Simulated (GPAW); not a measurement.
# Core-hole calculation of the O K edge in KBiO3 (Pm-3m), part 2 of 3

Aim: the near-edge shape at the O K edge of KBiO3 (Pm-3m), and what the core hole does to it.

GPAW 26.7.0; X-ray absorption from dipole matrix elements to empty bands, plane-wave PAW LDA.

So far. Step 2 (Ground state of the crystal): The mesh shows no gap, so the system is treated as a metal and the core electron is put at the Fermi level (neutral cell). Step 3 (Spectrum without a core hole, O atom 3): Main maxima below 24 eV (height): 1.9 eV (1.41), 9.2 eV (2.70) and 19.6 eV (0.93). A K edge sees empty p states on the absorber.

## (5) Spectrum with XCH, O atom 3

The holes are 7.4 Å apart. In GPAW the data set carries the hole's charge, so charge=0 means a charged cell and charge=-1 a neutral one. The excited electron is kept in the cell, where it fills the lowest empty states and screens the hole. After the field has converged, empty bands are computed with the density fixed and the dipole matrix elements are summed.

xas.py reads:

```python
import numpy as np
from ase import Atoms
from ase.parallel import parprint, paropen
from gpaw import GPAW, PW, FermiDirac, Mixer, MixerDif, setup_paths
from gpaw.test import gen
setup_paths.insert(0, '.')
gen('O', name='fch1s', xcname='LDA', corehole=(1, 0, 1), write_xml=True)
from gpaw.mpi import world
world.barrier()

atoms = Atoms('Bi4K4O12',
    cell=[[4.284204, 4.284204, 4.284204],
     [-4.284204, 4.284204, -4.284204],
     [-4.284204, 4.284204, 4.284204]],
    scaled_positions=[[0.5, 0, 0],
     [0, 0.5, 0],
     [0.5, 0.5, 0.5],
     [0, 0, 0.5],
     [0, 0, 0],
     [0.5, 0.5, 0],
     [0, 0.5, 0.5],
     [0.5, 0, 0.5],
     [0.25, 0, 0.25],
     [0.75, 0.5, 0.25],
     [0.25, 0.5, 0.75],
     [0.75, 0, 0.75],
     [0.25, 0.75, 0],
     [0.75, 0.25, 0],
     [0.25, 0.25, 0.5],
     [0.75, 0.75, 0.5],
     [0.5, 0.25, 0.75],
     [0, 0.75, 0.75],
     [0.5, 0.75, 0.25],
     [0, 0.25, 0.25]],
    pbc=True)
atoms.calc = calc = GPAW(legacy_gpaw=True, mode=PW(500), xc='LDA', setups={8: 'fch1s'},
    kpts={'size': (4, 4, 4), 'gamma': True}, occupations=FermiDirac(0.1),
    charge=-1, mixer=Mixer(0.1, 5, 50), maxiter=150,
    convergence={'density': 0.0001}, txt='scf.txt')
energy = atoms.get_potential_energy() + calc.get_reference_energy()
ef = calc.get_fermi_level()
out = dict(energy=energy, fermi=ef, forces=atoms.get_forces().tolist())
parprint(f'all-electron energy {energy:.4f} eV, Fermi level {ef:.4f} eV')
ev = np.array([[calc.get_eigenvalues(k, s) for k in range(len(calc.get_ibz_k_points()))] for s in range(calc.get_number_of_spins())])
out['homo'], out['lumo'], out['counts'] = ev[ev < ef].max(), ev[ev > ef].min(), sorted(set((ev < ef).sum((0, 2)).tolist()))
out['filled'] = (ev[:, 0] < ef).sum(1).tolist()

from ase.units import Ha
from gpaw.xas import dipole_matrix_elements
nb = int(calc.get_number_of_electrons() / 2) + 189
top, nb = nb, nb + 8 + nb // 12
nscf = calc.fixed_density(kpts={'size': (5, 5, 5), 'gamma': True}, nbands=nb,
    convergence={'bands': top, 'eigenstates': 1e-5}, maxiter=60, txt='nscf.txt')
cell = atoms.cell.array
ops = [cell.T @ U.T @ np.linalg.inv(cell.T) for U in nscf.wfs.kd.symmetry.op_scc]
E = np.arange(-6, 34, 0.1)
fwhm = np.interp(E, [4, 25], [0.9, 3.5])
Y, X, zero, highest = 0, 0, 1e9, 1e9
for spin in range(nscf.get_number_of_spins()):
    wfs = nscf.wfs
    A = dipole_matrix_elements(wfs.setups[8])
    eps = np.zeros((wfs.kd.nibzkpts, nb))
    d = np.zeros((3, A.shape[1], wfs.kd.nibzkpts, nb), complex)
    for kpt in wfs.kpt_u:
        if kpt.s == spin and 8 in kpt.P_ani:
            eps[kpt.k] = kpt.eps_n * Ha
            d[:, :, kpt.k] = (kpt.weight * wfs.nspins / 2) ** 0.5 * np.inner(A, kpt.P_ani[8])
    world.sum(eps)
    world.sum(d)
    T = np.einsum('amkn,bmkn->abkn', d, d.conj()).real
    T = sum(np.einsum('ai,ijkn,bj->abkn', R, T, R) for R in ops) / len(ops)
    empty = eps > ef
    zero, highest = min(zero, eps[empty].min()), min(highest, eps[:, top - 1].min())
    lines = [(eps, T, empty)] if spin == 0 else lines + [(eps, T, empty)]
for eps, T, empty in lines:
    f = np.einsum('aakn->akn', T).reshape(3, -1)
    x = eps.ravel() - zero
    w = np.interp(x, E, fwhm) / 2.35482
    g = np.exp(-0.5 * ((E[:, None] - x) / w) ** 2) / (w * (2 * np.pi) ** 0.5)
    Y = Y + (f * empty.ravel()) @ g.T
    X = X + (f * ~empty.ravel()) @ g.T
out.update(E=E.round(2).tolist(), xas=Y.tolist(), xes=X.tolist(), zero=zero, valid=highest - zero, nk=len(eps), nb=nb)
for i in range(0, len(E), 10):
    parprint(f'{E[i]:7.2f}', *(f'{v:10.3e}' for v in Y[:, i]))
import json
with paropen('out.json', 'w') as f:
    json.dump(out, f)
```

The run is started by

```sh
> OMP_NUM_THREADS=1 mpirun -n 4 gpaw python xas.py
```

Numbers of over 12 decimals in the logs are rounded to 6 here.

Output:

```text
Input parameters:
  charge: -1
  convergence: {density: 0.0001}
  kpts: {gamma: True,
         size: (4, 4, 4)}
  maxiter: 150
  mixer: {backend: pulay,
          beta: 0.1,
          method: separate,
          nmaxold: 5,
          weight: 50}
  mode: {ecut: 500.0,
         name: pw}
  occupations: {fixmagmom: False,
                name: fermi-dirac,
                width: 0.1}
  setups: {8: fch1s}

Initialize ...

[... PAW data sets ...]

Reference energy: -2427300.300735  # eV

Spin-paired calculation

[... convergence settings ...]
Symmetries present (total): 4
  [... symmetry matrices ...]

64 k-points: 4 x 4 x 4 Monkhorst-Pack grid + [1/8,1/8,1/8]
18 k-points in the irreducible part of the Brillouin zone
       k-points in crystal coordinates                weights
   0:     0.00000000    0.00000000    0.00000000          1/64
   1:     0.00000000    0.25000000    0.00000000          2/64
   2:     0.00000000    0.50000000    0.00000000          1/64
   3:     0.25000000   -0.25000000   -0.25000000          2/64
   4:     0.25000000    0.00000000    0.00000000          8/64
   5:     0.25000000    0.00000000    0.25000000          2/64
   6:     0.25000000    0.25000000   -0.25000000          2/64
   7:     0.25000000    0.25000000    0.25000000          4/64
   8:     0.25000000    0.50000000   -0.25000000          4/64
   9:     0.25000000    0.50000000    0.00000000          8/64
          ...
  17:     0.50000000    0.50000000    0.50000000          1/64

Wave functions: Plane wave expansion
  Cutoff energy: 500.000 eV
  Number of coefficients (min, max): 7958, 8007
  Pulay-stress correction: 0.000000 eV/Ang^3 (de/decut=0.000000)
  Using FFTW library
  Wavefunction extrapolation:
    Improved wavefunction reuse through dual PAW basis

Occupation numbers: Fermi-Dirac:
  width: 0.1000  # eV

Eigensolver
   Davidson(niter=2)

Densities:
  Coarse grid: 40*40*40 grid
  Fine grid: 80*80*80 grid
  Total Charge: 0.000000

Density mixing:
  Method: separate
  Backend: pulay
  Linear mixing parameter: 0.1
  old densities: 5
  Width of damping distribution: 1.1
  Damping of long wavelength oscillations: 50

[... Hamiltonian set-up ...]
Number of atoms: 20
Number of atomic orbitals: 104
Number of bands in calculation: 104
Number of valence electrons: 169
Bands to converge: occupied

... initialized

Initializing position-dependent things.

Density initialized from atomic densities
Creating initial wave functions:
  104 bands from LCAO basis set

                           O

                      O
                       O  K
                 O    Bi   O

                    O          O
           O       Bi O O     Bi
               K          K
                   O

                    O  K
                   Bi

Atomic positions and initial magnetic moments

Positions:
   0 Bi     2.142102    2.142102    2.142102    ( 0.0000,  0.0000,  0.0000)
   1 Bi    -2.142102    2.142102   -2.142102    ( 0.0000,  0.0000,  0.0000)
   2 Bi    -2.142102    6.426306    2.142102    ( 0.0000,  0.0000,  0.0000)
   3 Bi    -2.142102    2.142102    2.142102    ( 0.0000,  0.0000,  0.0000)
   4 K      0.000000    0.000000    0.000000    ( 0.0000,  0.0000,  0.0000)
   5 K      0.000000    4.284204    0.000000    ( 0.0000,  0.0000,  0.0000)
   6 K     -4.284204    4.284204    0.000000    ( 0.0000,  0.0000,  0.0000)
[...]
17 O     -6.426306    6.426306   -0.000000    ( 0.0000,  0.0000,  0.0000)
  18 O     -2.142102    6.426306    0.000000    ( 0.0000,  0.0000,  0.0000)
  19 O     -2.142102    2.142102    0.000000    ( 0.0000,  0.0000,  0.0000)

Unit cell:
           periodic     x           y           z      points  spacing
  1. axis:    yes    4.284204    4.284204    4.284204    40     0.1515
  2. axis:    yes   -4.284204    4.284204   -4.284204    40     0.1515
  3. axis:    yes   -4.284204    4.284204    4.284204    40     0.1515

  Lengths:   7.420459   7.420459   7.420459
  Angles:   70.528779  70.528779 109.471221

Effective grid spacing dv^(1/3) = 0.1700

iter:   1  -154.457398
iter:   2  -146.143708   -1.00  -1.01
iter:   3  -136.283287   -0.81  -1.11
iter:   4  -135.917020   -1.72  -1.42
iter:   5  -135.508605   -2.33  -1.56
iter:   6  -135.501657   -2.77  -1.90
iter:   7  -135.475495c  -4.11  -2.35
iter:   8  -135.447639c  -3.37  -2.41
iter:   9  -135.447205c  -4.22  -2.75
iter:  10  -135.446789c  -5.02  -2.85
iter:  11  -135.447148c  -4.59  -2.94
iter:  12  -135.447274c  -5.38  -3.27
iter:  13  -135.447176c  -5.95  -3.31
iter:  14  -135.447078c  -6.31  -3.36
iter:  15  -135.447068c  -6.65  -3.55
iter:  16  -135.447042c  -6.59  -3.85
iter:  17  -135.447038c  -7.39  -4.46c
iter:  18  -135.447037c  -8.30c -4.58c

Converged after 18 iterations.

Dipole moment: (-0.000000, -0.509045, -0.509045) |e|*Ang

Energy contributions relative to reference atoms: (reference = -2427300.300735)

Kinetic:       +126.980873
Potential:     -110.349995
External:        +0.000000
XC:            -141.250435
Entropy (-ST):   -0.170054
Local:          -10.742453
SIC:             +0.000000
--------------------------
Free energy:   -135.532065
Extrapolated:  -135.447037

Showing only first 2 kpts
 Kpt  Band  Eigenvalues  Occupancy
  0    82      3.34387    1.68967
  0    83      3.34387    1.68966
  0    84      3.43846    1.35780
  0    85      5.92469    0.00000

  1    82      3.22975    1.88917
  1    83      3.25914    1.85405
  1    84      3.30447    1.77959
[...]
Fermi level: 3.51333

No gap
No difference between direct/indirect transitions

Forces in eV/Ang:
  0 Bi    3.09192   -0.00000   -0.00000
  1 Bi    0.00000   -0.00000   -0.00000
  2 Bi    0.00000   -0.00000   -0.00000
  3 Bi   -3.09192   -0.00000   -0.00000
  4 K     0.00000   -0.18327   -0.18327
  5 K     0.00000    0.18325   -0.18325
  6 K     0.00000   -0.18325    0.18325
[...]
17 O     0.20559   -0.00000   -0.34846
 18 O    -0.20559   -0.00000   -0.34846
 19 O     0.20559    0.00000    0.34846
Scalar-relativistic atomic LDA calculation for O (Oxygen, Z=8)
Core hole in 1s state (1s occupation: 1.0)
300 radial gridpoints.
|------------------------------------------------|
|------------------------------------------------|
[... the atom generator's iteration count ...]

Energy contributions:
-------------------------
Kinetic:      +54.046737
XC:            -5.876031
Potential:   -102.458324
-------------------------
Total:        -54.287618

state      eigenvalue         ekin         rmax
-----------------------------------------------
1s^1.0 :   -21.731873    30.611423        0.127
2s^2.0 :    -1.594915     4.066245        0.801
2p^4.0 :    -1.067100     3.825706        0.682
-----------------------------------------------
(units: Bohr and Hartree)

Generating PAW setup
Kinetic energy of the core from tauc = 30.636371
Cutoffs:
rc(s)=1.300
rc(p)=1.130
rc(d)=1.170
rc(vbar)=1.300
rc(comp)=1.260
rc(nct)=1.300

Kinetic energy of the core states: 30.611423
Charge: 1.0
Core electrons: 1.0
Valence electrons: 6.0
Pseudo-core charge: 0.000198
Shape function alpha=6.299
Pseudo-electron charge 5.280306
state    eigenvalue         norm
--------------------------------
2s(2) :    -1.594915     1.065643
*s    :    -0.594915
2p(4) :    -1.067100     0.787205
*p    :    -0.067100
*d    :     0.000000
--------------------------------

Diagonalizing with gridspacing h=0.050

state   all-electron     PAW
-------------------------------
2s:      -1.594915    -1.596334
2p:      -1.067100    -1.073375
*d:                   -0.060686
*f:                   -0.013559
-------------------------------
all-electron energy -2427435.7478 eV, Fermi level 3.5133 eV
[...]
31.00  1.157e-04  5.092e-05  5.092e-05
  32.00  9.068e-05  4.901e-05  4.901e-05
  33.00  6.804e-05  4.797e-05  4.797e-05
```

Elapsed: 12 min, on 4 MPI ranks of Arm Neoverse V2, shared host; peak memory 0.93 GiB.

The O K spectrum, O atom 3, excited-electron core hole (neutral cell) (energy from the lowest empty level; intensity scaled to a mean of 1 over the first 20 eV):

| E (eV) | intensity |
| --- | --- |
| -2.00 | 0.00 |
| -1.25 | 0.00 |
| -0.50 | 0.07 |
| 0.25 | 0.55 |
| 1.00 | 1.27 |
| 1.75 | 0.77 |
| 2.50 | 0.31 |
| 3.25 | 0.15 |
| 4.00 | 0.04 |
| 4.75 | 0.19 |
| 5.50 | 1.13 |
| 6.25 | 2.54 |
| 7.00 | 2.45 |
| 7.75 | 2.37 |
| 8.50 | 2.48 |
| 9.25 | 1.74 |
| 10.00 | 1.22 |
| 10.75 | 1.07 |
| 11.50 | 0.89 |
| 12.25 | 0.77 |
| 13.00 | 0.61 |
| 13.75 | 0.38 |
| 14.50 | 0.27 |
| 15.25 | 0.35 |
| 16.00 | 0.54 |
| 16.75 | 0.75 |
| 17.50 | 0.92 |
| 18.25 | 1.02 |
| 19.00 | 1.06 |
| 19.75 | 0.99 |
| 20.50 | 0.82 |
| 21.25 | 0.68 |
| 22.00 | 0.63 |
| 22.75 | 0.66 |
| 23.50 | 0.72 |
| 24.25 | 0.81 |
| 25.00 | 0.94 |
| 25.75 | 1.11 |
| 26.50 | 1.28 |
| 27.25 | 1.41 |
| 28.00 | 1.50 |
| 28.75 | 1.53 |
| 29.50 | 1.51 |
| 30.25 | 1.44 |
| 31.00 | 1.32 |
| 31.75 | 1.19 |

Main maxima below 24 eV (height): 1.0 eV (1.27), 6.5 eV (2.69), 8.3 eV (2.53) and 18.9 eV (1.06). 

The total-energy difference is 531.43 eV. One term is added: -8.83 eV, since the hole is spin-paired here and a spin-polarised one costs that much less in the free atom (computed apart). The photon energy is then 522.60 eV. The functional leaves an error in such absolute values: in the free atom LDA prices this hole 4.1 eV below PBE (computed apart), and PBE is itself good to a few eV.

## (6) Reference energy of the cell

The cell and mesh change for the next run, so it gets a reference energy of its own.

scf.py reads:

```python
import numpy as np
from ase import Atoms
from ase.parallel import parprint, paropen
from gpaw import GPAW, PW, FermiDirac, Mixer, MixerDif, setup_paths
from gpaw.test import gen
setup_paths.insert(0, '.')
gen('O', name='nch1s', xcname='LDA', corehole=(1, 0, 0), write_xml=True)
from gpaw.mpi import world
world.barrier()

atoms = Atoms('BiKO3',
    cell=[[4.284204, 0, 0],
     [0, 4.284204, 0],
     [0, 0, 4.284204]],
    scaled_positions=[[0.5, 0.5, 0.5],
     [0, 0, 0],
     [0, 0.5, 0.5],
     [0.5, 0, 0.5],
     [0.5, 0.5, 0]],
    pbc=True)
atoms.calc = calc = GPAW(legacy_gpaw=True, mode=PW(500), xc='LDA', setups={2: 'nch1s'},
    kpts={'size': (6, 6, 6), 'gamma': True}, occupations=FermiDirac(0.1),
    charge=0, mixer=Mixer(0.1, 5, 50), maxiter=150,
    convergence={'density': 0.0001}, txt='scf.txt')
energy = atoms.get_potential_energy() + calc.get_reference_energy()
ef = calc.get_fermi_level()
out = dict(energy=energy, fermi=ef, forces=atoms.get_forces().tolist())
parprint(f'all-electron energy {energy:.4f} eV, Fermi level {ef:.4f} eV')
ev = np.array([[calc.get_eigenvalues(k, s) for k in range(len(calc.get_ibz_k_points()))] for s in range(calc.get_number_of_spins())])
out['homo'], out['lumo'], out['counts'] = ev[ev < ef].max(), ev[ev > ef].min(), sorted(set((ev < ef).sum((0, 2)).tolist()))
out['filled'] = (ev[:, 0] < ef).sum(1).tolist()
import json
with paropen('out.json', 'w') as f:
    json.dump(out, f)
```

The run is started by

```sh
> OMP_NUM_THREADS=1 mpirun -n 4 gpaw python scf.py
```

Output:

```text
Input parameters:
  convergence: {density: 0.0001}
  kpts: {gamma: True,
         size: (6, 6, 6)}
  maxiter: 150
  mixer: {backend: pulay,
          beta: 0.1,
          method: separate,
          nmaxold: 5,
          weight: 50}
  mode: {ecut: 500.0,
         name: pw}
  occupations: {fixmagmom: False,
                name: fermi-dirac,
                width: 0.1}
  setups: {2: nch1s}

Initialize ...

[...]
2s(2) :    -0.872866     1.079797
*s    :     0.127134
2p(4) :    -0.337925     0.876472
*p    :     0.662075
*d    :     0.000000
--------------------------------

Diagonalizing with gridspacing h=0.050

state   all-electron     PAW
-------------------------------
2s:      -0.872866    -0.873954
2p:      -0.337925    -0.341740
*d:                    0.050276
*f:                    0.077289
-------------------------------
all-electron energy -606991.8255 eV, Fermi level 3.2805 eV
[key lines of the parts left out:]
Converged after 15 iterations.
Dipole moment: (0.000000, 0.000000, 0.000000) |e|*Ang
Free energy:    -29.114068
Fermi level: 3.28052
```

It took 10 s on 4 MPI ranks; peak memory 0.2 GiB.

(Part 2 of 3 ends here.)

[Banner, clock and machine lines of the logs are left out without a mark of their own.]

[Logs are printed without paths, hosts, clocks, repeated set-up lines and the standing remarks that a program may print on its own settings, such as how far it seeks lower states.]

[Hosts, paths, dates, database ids (printed as entryN), source tags and the programs' standing remarks are cut or masked in the printed files.]

[Lists of maxima count a maximum above −3 eV only where it reaches 4 % of the highest in the window and stands out from its surroundings by 2 % of it (1.5 % where it reaches 55 %); shoulders and weaker maxima are passed over, and of the rest the first, up to two pre-edge ones and the few strongest are named.]
